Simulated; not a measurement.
```cif
data_cas
_symmetry_space_group_name_H-M 'Fm-3m'
_symmetry_Int_Tables_number 225
_cell_length_a 5.7180
_cell_length_b 5.7180
_cell_length_c 5.7180
_cell_angle_alpha 90.000
_cell_angle_beta 90.000
_cell_angle_gamma 90.000
_cell_volume 186.95
loop_
_atom_site_label
_atom_site_type_symbol
_atom_site_symmetry_multiplicity
_atom_site_Wyckoff_symbol
_atom_site_fract_x
_atom_site_fract_y
_atom_site_fract_z
_atom_site_occupancy
Ca1 Ca 4 a 0.00000 0.00000 0.00000 1
S1 S 4 b 0.50000 0.00000 0.00000 1
_calc_subject 'CaS (Oldhamite, Fm-3m): thermal expansion under pressure'
_calc_method 'DFT RPBE, scalar-relativistic, plane waves, PAW'
_calc_program 'unnamed code'
_calc_settings_of_one_run 'cutoff 487.2 eV, 8×8×8 k-mesh, fixed occupations, highest temperature 800 K, 4×4×4 q-mesh'
_calc_cost '8 runs, 13 min in all on 4 threads of Arm Neoverse V1, shared host (the runs of this entry)'
_calc_notes 'The database entry behind the starting cell differs from later determinations by our own check (0.1 to 0.3 % short, probably kX units). The program’s warnings: thermal expansion settings.'
_calc_settings_of_these_figures 'RPBE, 487.2 eV, k 8×8×8, q 4×4×4, 2 GPa'
_calc_volume_expansion_coefficient_at_298_k '43.35 1e-6/K'
_calc_c_p_at_298_k '23.62 J/mol-atom/K'
_calc_entropy_at_298_k '29.26 J/mol-atom/K'
_calc_isothermal_bulk_modulus_at_298_k '55.93 GPa'
_calc_grueneisen_parameter_at_298_k '1.494'
_calc_volume_at_298_k '23.71 Å³/atom'
_calc_principal_linear_expansion_coefficients_at_298_k '14.45, 14.45, 14.45 1e-6/K'
```

[Logs are printed without paths, hosts, clocks, repeated set-up lines and the standing remarks that a program may print on its own settings, such as how far it seeks lower states.]

[Hosts, paths, dates, database ids (printed as entryN), source tags and the programs' standing remarks are cut or masked in the printed files.]

[A step with changed settings may run another functional than the one named; its input shows which.]
